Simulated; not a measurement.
# The self-interstitial Ga_i (6-fold void) in GaP (F-43m) at charge 0

One charge state (0) of a self-interstitial in GaP (F-43m), run in a cell of 54 host atoms with 1 Ga put in.

Method: plane-wave PAW DFT, r2SCAN and HSE06; relaxation and single points of a defect supercell.

This is a report of a sequence of runs, with most program output left out.

## Step 1: Set-up

The cell holds 55 atoms: 28 Ga and 27 P. Its edges and angles: a = 11.565 Å, b = 11.565 Å, c = 11.565 Å, α = 60.0°, β = 60.0°, γ = 60.0°. It derives from GaP (space group F-43m). Nearest the centre at fractional (0.292, 0.792, 0.792): Ga55 at 0.00 Å, Ga35 at 2.26 Å, Ga31 at 2.26 Å, Ga23 at 2.26 Å, P16 at 2.26 Å, P12 at 2.26 Å, P18 at 2.26 Å, P54 at 3.54 Å.

As a file:

```xyz
55
Lattice="0.0000 8.1774 8.1774 8.1774 0.0000 8.1774 8.1774 8.1774 0.0000" Properties=species:S:1:pos:R:3 pbc="T T T"
Ga    0.0000    0.0000    0.0000
P     4.0887    4.0887    4.0887
Ga    2.7258    2.7258    0.0000
P     6.8145    6.8145    4.0887
Ga    5.4517    5.4517    0.0000
P     9.5404    9.5404    4.0887
Ga    2.7258    0.0000    2.7258
P     6.8145    4.0887    6.8145
Ga    5.4516    2.7258    2.7258
P     9.5403    6.8145    6.8145
Ga    8.1774    5.4517    2.7258
P    12.2662    9.5404    6.8145
Ga    5.4517    0.0000    5.4517
P     9.5404    4.0887    9.5404
Ga    8.1774    2.7258    5.4517
P    12.2662    6.8145    9.5404
Ga   10.9033    5.4517    5.4517
P    14.9920    9.5404    9.5404
Ga    0.0000    2.7258    2.7258
P     4.0887    6.8145    6.8145
Ga    2.7258    5.4516    2.7258
P     6.8145    9.5403    6.8145
Ga    5.4517    8.1774    2.7258
P     9.5404   12.2662    6.8145
Ga    2.7258    2.7258    5.4516
P     6.8145    6.8145    9.5403
Ga    5.4516    5.4516    5.4516
P     9.5403    9.5403    9.5403
Ga    8.1774    8.1774    5.4516
P    12.2662   12.2662    9.5403
Ga    5.4517    2.7258    8.1774
P     9.5404    6.8145   12.2662
Ga    8.1774    5.4516    8.1774
P    12.2662    9.5403   12.2662
Ga   10.9033    8.1774    8.1774
P    14.9920   12.2662   12.2662
Ga    0.0000    5.4517    5.4517
P     4.0887    9.5404    9.5404
Ga    2.7258    8.1774    5.4517
P     6.8145   12.2662    9.5404
Ga    5.4517   10.9033    5.4517
P     9.5404   14.9920    9.5404
Ga    2.7258    5.4517    8.1774
P     6.8145    9.5404   12.2662
Ga    5.4516    8.1774    8.1774
P     9.5403   12.2662   12.2662
Ga    8.1774   10.9033    8.1774
P    12.2662   14.9920   12.2662
Ga    5.4517    5.4517   10.9033
P     9.5404    9.5404   14.9920
Ga    8.1774    8.1774   10.9033
P    12.2662   12.2662   14.9920
Ga   10.9033   10.9033   10.9033
P    14.9920   14.9920   14.9920
Ga   12.9477    8.8589    8.8589
```

Known beforehand: the electronic dielectric constant, 10.68, and the static one, 12.72, computed on the host (DFPT, PBEsol).

The cell's shortest repeat is 11.6 Å.

The total moment is held at 1 μB.

## Step 2: Geometry, r2SCAN

Each atom starts 0.05 Å or so off its site in a random direction: a symmetric start keeps its symmetry, and would miss off-centre moves and Jahn–Teller distortions. Forces are taken on a 2×2×2 shifted mesh. The electron count is odd, so at least one spin is unpaired; this run locks the moment at 1 μB.

Input file q0_M1.relax/input.yaml:

```yaml
crystal:
  lattice:
    - [0.0, 2.7258125, 2.7258125]
    - [2.7258125, 0.0, 2.7258125]
    - [2.7258125, 2.7258125, 0.0]
  atoms:
    - { symbol: Ga, position: [0.0, 0.0, 0.0] }
    - { symbol: P, position: [0.75, 0.75, 0.75] }
  supercell: [3, 3, 3]
  defects:
    - { interstitial: { symbol: Ga, position: [0.291667, 0.791667, 0.791667] } }
basis:
  ecutwfc: 500
  xc_grid: 2
hamiltonian:
  xc: r2scan
  pseudopotentials: { kind: paw, paw: { folder: soft_1 } }
kpoints:
  mp_grid: { grid: [2, 2, 2], shift: [0.5, 0.5, 0.5] }
magnetization:
  spin_polarized: true
  initial_magnetization: 1
  spin_locking: { lock_magnetization: hard }
scf:
  occupations: { method: fixed }
  max_iter: 60
output:
  forces: true
  charged_corrections:
    epsilon: 10.68
    static_epsilon: 12.72
    defect_position: [0.291667, 0.791667, 0.791667]
relax:
  f_tol: 0.02
  max_steps: 60
  random_displacement: { amplitude: 0.05, seed: 8846 }
checkpoint:
  write: "../q0_M1.relax.run"
  compress: false
  write_wavefunctions: true
  write_every: 100000
```

The run is started by

```sh
> dft run input.yaml --threads 32 --pin off --max-ram 84787MiB --backend cuda --events-out ev --progress --plain --runs-dir out --max-vram 78GiB
```

The job ended after 29 s (1 × NVIDIA GB200 with 32 threads of Arm Neoverse V2, shared host; peak memory 5.1 GiB; 2.5 min of CPU time).

Relaxation path:

```csv
step,energy less that of the first step (eV),largest force component (eV/Å)
1,0.0000,3.0308
2,-1.7497,1.3970
3,-2.1761,0.5393
4,-2.4040,0.4176
5,-2.5700,0.3599
6,-2.6799,0.2803
7,-2.7909,0.2583
8,-2.8073,0.2453
9,-2.8305,0.0708
10,-2.8316,0.0451
11,-2.8325,0.0087
```

The atoms that moved most (Å, from the sites as typed, ahead of the random displacement, the mean shift of all atoms taken out):

```csv
atom,dx,dy,dz,length
Ga55,-0.692,0.645,0.646,1.145
Ga35,-0.094,-0.119,-0.119,0.193
Ga23,0.110,-0.105,0.087,0.175
Ga31,0.110,0.086,-0.105,0.175
Ga53,-0.080,0.085,0.085,0.144
P10,-0.053,-0.077,-0.077,0.121
P4,0.066,-0.067,0.041,0.103
P8,0.066,0.041,-0.067,0.103
```

The largest force component ends at 0.0087 eV/Å, within the tolerance of 0.02 eV/Å. The energy fell by 2.83 eV, counted from the randomly displaced start.

Neighbours of Ga55 at the end:

```csv
atom,distance (Å)
Ga35,2.505
Ga53,2.541
Ga23,2.541
Ga31,2.541
P16,2.748
P28,2.749
P12,2.750
P18,2.786
P34,2.787
P30,2.788
```

## Step 3: Single point on the relaxed structure

This run also reports how far each state near the gap is spread, and the spin density at the nuclei.

Input file q0_M1.semi/input.yaml:

```yaml
crystal:
  checkpoint: "../q0_M1.relax.run"
  host: checkpoint
basis:
  ecutwfc: 500
  xc_grid: 2
hamiltonian:
  xc: r2scan
  pseudopotentials: { kind: paw, paw: { folder: soft_1 } }
kpoints:
  mp_grid: { grid: [2, 2, 2], shift: [0.5, 0.5, 0.5] }
magnetization:
  spin_polarized: true
  initial_magnetization: 1
  spin_locking: { lock_magnetization: hard }
scf:
  occupations: { method: fixed }
  max_iter: 60
output:
  forces: true
  charged_corrections:
    epsilon: 10.68
    static_epsilon: 12.72
    defect_position: [0.291667, 0.791667, 0.791667]
  eigenvalues: true
  eigenstates: { localisation: true }
  efg: {}
checkpoint:
  read: "../q0_M1.relax.run"
  write: "../q0_M1.semi.run"
  compress: false
  write_wavefunctions: false
  write_every: 100000
```

It took 7 s on 1 × NVIDIA GB200 with 32 threads; peak memory 3.2 GiB; 1.8 min of CPU time.

States next to the filling edge at the first k-point, on the run's own zero (eigenstates.tsv). The participation number counts the atoms that a state is spread over, of 55; bands count from 0.

```csv
spin,band,energy (eV),occupation,participation,largest share on,share
down,243,6.156,1.00,46.5,P38,0.04
down,244,6.360,1.00,45.5,P2,0.03
down,245,6.361,1.00,45.5,P40,0.03
down,246,6.928,1.00,42.8,P38,0.03
down,247,6.929,1.00,42.8,P38,0.03
down,248,7.143,1.00,12.5,Ga55,0.25
down,249,9.002,0.00,37.9,Ga55,0.06
down,250,9.167,0.00,52.0,Ga23,0.03
down,251,9.168,0.00,52.0,Ga53,0.03
down,252,9.277,0.00,49.7,Ga35,0.04
down,253,9.360,0.00,45.6,P38,0.04
up,244,6.351,1.00,45.5,P2,0.03
up,245,6.353,1.00,45.5,P40,0.03
up,246,6.919,1.00,42.8,P38,0.03
up,247,6.920,1.00,42.8,P38,0.03
up,248,7.102,1.00,12.7,Ga55,0.24
up,249,8.918,1.00,34.5,Ga55,0.07
up,250,9.137,0.00,52.1,Ga23,0.03
up,251,9.138,0.00,52.1,Ga53,0.03
up,252,9.231,0.00,47.1,Ga35,0.04
up,253,9.316,0.00,44.4,P38,0.04
up,254,9.378,0.00,35.3,Ga31,0.06
```

The largest moments in the atoms' spheres: Ga55 0.02, Ga35 0.02, P12 0.01, P16 0.01, P28 0.01, P34 0.01 μB.

Contact couplings A = (2/3) μ0 ge μB gN μN ρs / (2S h), for each element's most abundant magnetic isotope:

```csv
atom,isotope,distance from the centre (Å),contact spin density (e/Å³),A (MHz)
Ga35,69Ga,2.41,2.43,387.8
P16,31P,2.31,0.582,156.2
P12,31P,2.30,0.582,156.2
P28,31P,3.56,0.579,155.3
Ga47,69Ga,5.23,0.890,141.9
Ga25,69Ga,4.48,0.889,141.8
Ga51,69Ga,5.23,0.888,141.6
Ga21,69Ga,4.49,0.888,141.6
Ga5,69Ga,3.58,0.887,141.3
Ga13,69Ga,3.57,0.886,141.2
```

## Step 4: Single point on the relaxed structure, HSE06

Exact exchange opens the gap and lessens the self-interaction that spreads bound carriers; this run is a single point, since a relaxation would cost many times more. This run also reports how far each state near the gap is spread, and the spin density at the nuclei.

q0_M1.hybm/input.yaml, as its differences from q0_M1.semi/input.yaml of step 3:

```diff
@@ -4,6 +4,6 @@
 basis:
-  ecutwfc: 500
+  ecutwfc: 420
   xc_grid: 2
 hamiltonian:
-  xc: r2scan
+  xc: hse06
   pseudopotentials: { kind: paw, paw: { folder: soft_1 } }
@@ -28,4 +28,3 @@
 checkpoint:
-  read: "../q0_M1.relax.run"
-  write: "../q0_M1.semi.run"
+  write: "../q0_M1.hybm.run"
   compress: false
```

The job ended after 52 s (1 × NVIDIA GB200 with 32 threads; peak memory 5.4 GiB).

Under HSE06 at a 2×2×2 shifted mesh the largest force component on this structure is 0.06 eV/Å.

The largest moments in the atoms' spheres: Ga55 0.02, Ga35 0.02, P16 0.01, P12 0.01, P28 0.01, P34 0.01 μB.

Isotropic hyperfine couplings from the contact spin densities (Fermi contact term with core polarisation, no dipolar part), the largest:

```csv
atom,isotope,distance from the centre (Å),contact spin density (e/Å³),A (MHz)
Ga35,69Ga,2.41,2.38,379.7
P16,31P,2.31,0.627,168.3
P12,31P,2.30,0.627,168.3
P28,31P,3.56,0.623,167.3
P18,31P,2.31,0.488,131.0
```

From the caveats of place-levels on the HSE06 run of this state at a 2×2×2 shifted mesh, each cut to its opening words:

- charge 0 (1 μB): flagged: stability check not made

## Step 5: Outcome

| Property | Result |
| --- | --- |
| charge | 0 |
| total moment | 1.00 μB, locked in the input |
| energy gained in the first finished relaxation of this state as set up | 2.83 eV, from the start as set up |
| largest displacement from the places given at the start (r2SCAN) | 1.14 Å |
| neighbours of Ga55 (r2SCAN) | Ga 2.50, Ga 2.54, Ga 2.54, Ga 2.54, P 2.75, P 2.75, P 2.75, P 2.79, P 2.79, P 2.79 Å |
| states at the filling edge (r2SCAN, 2×2×2 shifted mesh) | highest filled above lowest empty |
| largest moment in an atom's sphere (r2SCAN, 2×2×2 shifted mesh) | 0.02 μB on Ga55, 1.1 Å from the centre |
| states at the filling edge (HSE06, 2×2×2 shifted mesh) | highest filled above lowest empty |
| largest moment in an atom's sphere (HSE06, 2×2×2 shifted mesh) | 0.02 μB on Ga55, 1.1 Å from the centre |

In words: At charge 0 the cell relaxes by 2.83 eV from its start (a figure that depends in part on that start) in its first finished relaxation; after the last one (r2SCAN) atoms stand up to 1.14 Å from the places given at the start. place-levels (HSE06) holds charge 0 at 1 μB, and puts (+1/0) at 2.26 eV above the valence top, with a gap of 2.29 eV. The energy fell by 2.832 eV from the randomly displaced start; against the sites as typed, Ga55 ends farthest off, by 1.14 Å, once the mean shift is taken out. Ga55 ends 1.14 Å from where it was put, so the defect's name tells the start alone. Under r2SCAN at a 2×2×2 shifted mesh, the highest filled level lies above the lowest empty one, over k-points or spin channels, which fixed occupations don't describe. Under r2SCAN the spin or a carrier reads as spread out; as far as it is, those hyperfine couplings shrink as the cell grows and aren't those of a centre alone. Under HSE06 at a 2×2×2 shifted mesh, the highest filled level lies above the lowest empty one, over k-points or spin channels, which fixed occupations don't describe. Under HSE06 the spin or a carrier reads as spread out; as far as it is, those hyperfine couplings shrink as the cell grows and aren't those of a centre alone. What this leaves open (r2SCAN results): r2SCAN makes the gap too small and tends to spread out bound carriers.

[Logs are printed without paths, hosts, clocks, repeated set-up lines and the standing remarks that a program may print on its own settings, such as how far it seeks lower states.]

[Hosts, paths, dates, database ids (printed as entryN), source tags and the programs' standing remarks are cut or masked in the printed files.]

[A defect's name tells the site on which it was built; relaxed atoms can leave that site.]

[For some hosts the program warned that the k-mesh of the response run may be too coarse for force constants and the static dielectric constant; such warnings are not shown here.]
